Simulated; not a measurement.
# GaN: what the settings do to the optical spectrum

Settings are changed, step by step, from a base run on GaN.

Main program and level: unnamed code; DFT, PBE, plane-wave PAW, default files, scalar-relativistic, independent-particle optical response without local fields.

### 1. Set-up

The structure is cubic, space group F-43m (No. 216). The conventional cell has a = 4.507 Å, b = 4.507 Å, c = 4.507 Å, α = 90.00°, β = 90.00°, γ = 90.00°. Nearest to Ga lie 4 N at 1.95 Å. N has 4 Ga at 1.95 Å nearest. Farther neighbours and most contacts between anions are not listed.

### 2. Spectrum

The spectrum is a sum over vertical transitions between filled and empty bands at the fixed density, so many empty bands are needed.

input.yaml reads:

```yaml
crystal:
  lattice:
    - [0.0, 2.2535006075, 2.2535006075]
    - [2.2535006075, 0.0, 2.2535006075]
    - [2.2535006075, 2.2535006075, 0.0]
  atoms:
    - { symbol: Ga, position: [0.0, 0.0, 0.0] }
    - { symbol: "N", position: [0.25, 0.25, 0.25] }
kpoints:
  mp_grid: { grid: [9, 9, 9] }
scf:
  occupations: { method: fixed }
hamiltonian:
  xc: pbe
  pseudopotentials: { kind: paw }
output:
  optics:
    e_range: [0, 20]
    de: 0.05
    sigma: 0.1
    nscf_kmesh: { grid: [10, 10, 10] }
    bands: { spectra_wanted_up_to: 20 }
```

Started as:

```sh
> dft run input.yaml --threads 4 --pin off --max-ram 8192MiB --backend cpu --events-out ev --progress --plain --runs-dir out
```

Numbers of over 12 decimals in the logs are rounded to 6 here.

Log:

```text
[...]
Crystal: 2 atoms, lattice volume = 22.888 Å³
Basis set: ecut = 420 eV, 459 PW (Γ)
Bands: 13, of which v1, the nominal top of the filled ones, is band 9 counted from 1 (8 counted from 0)
[...]
Space group: F-43m (ITA 216), of the structure as read, at distance tolerance 2.8e-5 Å
k-points: 35 of 729 (time reversal used)
[...]
preconditioner: auto → none  [insulator: Δε(μ)=1.714 eV  Ē_g=18.753 eV  n_scr=8 (ndim 8)  ℏωp=32.9 eV  f_vac=0.001  ε∞_Penn≈4.1]
[...]
SCF 1 converged in 8 iterations: F = -4167.897981 eV  dr2 = 2.22e-12
[...]
SCF converged after 8 iterations
Free energy (F): -4167.897981 eV
[...]
Fermi energy:    9.650016 eV
[...]
(head of the table of spectra)
# eps_inf(xx yy zz) = 6.092547 6.092547 6.092547
# eps_inf_bands = all
# eps_inf_summed_bands(xx yy zz) = 6.002271 6.002271 6.002271
# eps_inf_completed(xx yy zz) = 6.092547 6.092547 6.092547
# k_sum = mesh_cells
# eps2_relative_error = 0.0012
# eps_inf_relative_error = 0.0037
# f_sum_n_eff(xx yy zz) = 8.133869 8.133869 8.133869 of n_electrons = 18.000000
# f_sum_n_eff_momentum_only(xx yy zz) = 7.454781 7.454781 7.454781
# n_bands = 23
# n_bands_set_by = photon_energy
# valid_up_to_ev = 31.145530
# evaluated_top_ev = 53.850000
# all_electron_strengths = true
# band_completion = completed
# lanczos_steps = 7
# wanted_up_to_ev = 20.000000
# change_inside_cells = 0.0009 (estimated)
```

Wall time 3.1 s (4 threads of Intel Xeon Platinum 8488C (Sapphire Rapids), shared host); peak memory 0.67 GiB; 11 s of CPU time.

Numbers from this step:

- electronic dielectric constant ε∞, mean over x, y and z (by symmetry where fewer were run): 6.093
- absorption onset, first axis (α over 10⁴ cm⁻¹, or the direct gap if that lies higher): 1.742 eV
- main peak of Im epsilon, first axis: 9.017 eV
- photocurrent from vertical transitions in a film 500 nm thick on a perfect mirror (two passes), AM1.5G, no front reflection, all carriers collected: 20.79 mA/cm²
- least direct gap on the mesh: 1.717 eV
- bands summed: 23
- spectra valid up to: 31.15 eV
- program's estimate of the k-sum error in Im epsilon: 0.12 %
- electrons in the f-sum: 8.134

The Im ε, any direction has structure finer than the step of the table below, so its rows give means over 0.5 eV, whole bins alone (the curve runs from 0 to 20 eV). Peaks (eV: height): 7.25: 8.42, 9.00: 9.93, 11.40: 8.12.

Im ε, any direction against photon energy; means over each step:

photon energy (eV), Im ε, any direction and a bar:
```
      1.0       0.00 
      1.5       0.04 
      2.0       0.89 ###
      2.5       1.33 #####
      3.0       1.53 ######
      3.5       1.70 ######
      4.0       1.89 #######
      4.5       2.16 ########
      5.0       2.66 ##########
      5.5       4.15 ###############
      6.0       5.45 ####################
      6.5       8.01 #############################
      7.0       8.30 ##############################
      7.5       7.99 #############################
      8.0       5.22 ###################
      8.5       3.44 ############
      9.0       8.12 #############################
      9.5       7.51 ###########################
     10.0       6.11 ######################
     10.5       4.62 #################
     11.0       5.11 ##################
     11.5       7.24 ##########################
     12.0       5.09 ##################
     12.5       3.38 ############
     13.0       2.51 #########
     13.5       2.02 #######
     14.0       1.52 ######
     14.5       1.20 ####
     15.0       0.90 ###
     15.5       0.83 ###
     16.0       0.81 ###
     16.5       0.73 ###
     17.0       0.73 ###
     17.5       0.82 ###
     18.0       0.79 ###
     18.5       0.61 ##
     19.0       0.57 ##
     19.5       0.43 ##
```

### 3. Spin-orbit coupling

Spin-orbit coupling splits p, d and f bands, most on heavy atoms, and doubles the states to solve for.

This step: DFT, PBE, plane-wave PAW, default files, with spin-orbit coupling, independent-particle optical response without local fields.

Edit input.yaml of step 2 so:

```diff
@@ -14,3 +14,6 @@
   xc: pbe
-  pseudopotentials: { kind: paw }
+  pseudopotentials: { kind: paw_fr }
+magnetization:
+  noncollinear: true
+  spin_orbit: true
 output:
```

Log:

```text
[...]
Crystal: 2 atoms, lattice volume = 22.888 Å³
Basis set: ecut = 420 eV, 459 PW (Γ)
Bands: 26, of which v1, the nominal top of the filled ones, is band 18 counted from 1 (17 counted from 0)
[...]
k-points: 35 of 729 (time reversal used)
[...]
SCF 1 converged in 9 iterations: F = -4167.978602 eV  dr2 = 3.34e-13
[...]
SCF converged after 9 iterations
Magnetization: |M| = 0.0000 μB,  M = (+0.0000, +0.0000, +0.0000) μB
[...]
Free energy (F): -4167.978602 eV
[...]
Fermi energy:    9.653674 eV
[...]
(head of the table of spectra)
# eps_inf(xx yy zz) = 6.092817 6.092817 6.092817
# eps_inf_bands = all
# eps_inf_summed_bands(xx yy zz) = 5.997077 5.997077 5.997077
# eps_inf_completed(xx yy zz) = 6.092817 6.092817 6.092817
# k_sum = mesh_cells
# eps2_relative_error = 0.0012
# eps_inf_relative_error = 0.0037
# f_sum_n_eff(xx yy zz) = 7.967721 7.967721 7.967721 of n_electrons = 18.000000
# f_sum_n_eff_momentum_only(xx yy zz) = 7.362450 7.362450 7.362450
# n_bands = 44
# n_bands_set_by = photon_energy
# valid_up_to_ev = 30.494639
# evaluated_top_ev = 51.400000
# all_electron_strengths = true
# band_completion = completed
# lanczos_steps = 8
# wanted_up_to_ev = 20.000000
# change_inside_cells = 0.0011 (estimated)
```

It took 13 s on 4 threads; peak memory 0.97 GiB.

Read-outs, printed or worked out from the files:

* photocurrent from vertical transitions in a film 500 nm thick on a perfect mirror (two passes), AM1.5G, no front reflection, all carriers collected: 20.84 mA/cm²
* least direct gap on the mesh: 1.713 eV
* bands summed: 44
* spectra valid up to: 30.49 eV
* electrons in the f-sum: 7.968

The Im ε has structure finer than the step of the table below, so its rows give means over 1 eV, whole bins alone (the curve runs from 0 to 20 eV). Peaks (eV: height): base run 7.2: 8.42, 9.0: 9.93, 11.4: 8.12; spin-orbit coupling 7.2: 8.41, 9.0: 9.93, 11.4: 7.75.

The runs together. Table of Im ε by photon energy; means over each step:

| photon energy (eV) | base run | spin-orbit coupling |
| --- | --- | --- |
| 1 | 0 | 0 |
| 2 | 0.779 | 0.779 |
| 3 | 1.53 | 1.53 |
| 4 | 1.90 | 1.90 |
| 5 | 2.76 | 2.76 |
| 6 | 5.88 | 5.88 |
| 7 | 8.29 | 8.28 |
| 8 | 5.30 | 5.30 |
| 9 | 6.89 | 6.90 |
| 10 | 6.06 | 6.06 |
| 11 | 5.61 | 5.58 |
| 12 | 5.19 | 5.21 |
| 13 | 2.55 | 2.56 |
| 14 | 1.56 | 1.56 |
| 15 | 0.946 | 0.946 |
| 16 | 0.806 | 0.808 |
| 17 | 0.751 | 0.754 |
| 18 | 0.751 | 0.747 |
| 19 | 0.550 | 0.548 |

ε∞ stays at 6.09, the least direct gap goes from 1.72 to 1.71 eV, the onset stays at 1.74 eV and the main peak stays at 9.02 eV, at 4.3 times the base run's time.

### 4. Summary of results

```json
{
  "electronic dielectric constant ε∞, mean over x, y and z (by symmetry where fewer were run) (independent particles)": "6.09",
  "absorption onset, first axis (α over 10⁴ cm⁻¹, or the direct gap if that lies higher)": "1.74 eV",
  "main peak of Im epsilon, first axis": "9.02 eV",
  "photocurrent from vertical transitions in a film 500 nm thick on a perfect mirror (two passes), AM1.5G, no front reflection, all carriers collected": "20.8 mA/cm²"
}
```

ε∞ changes by under 1 % in “spin-orbit coupling”. The absorption coefficient passes 10⁴ cm⁻¹ at 1.74 eV, inside the visible range. Excitons and phonon-assisted transitions are missing, and so are local fields; PBE gaps are as a rule too small, which pulls the onset down and ε∞ up. In the base run ε includes the program's bounded estimate of what the bands above those summed add.

[Logs are printed without paths, hosts, clocks, repeated set-up lines and the standing remarks that a program may print on its own settings, such as how far it seeks lower states.]

[Hosts, paths, dates, database ids (printed as entryN), source tags and the programs' standing remarks are cut or masked in the printed files.]
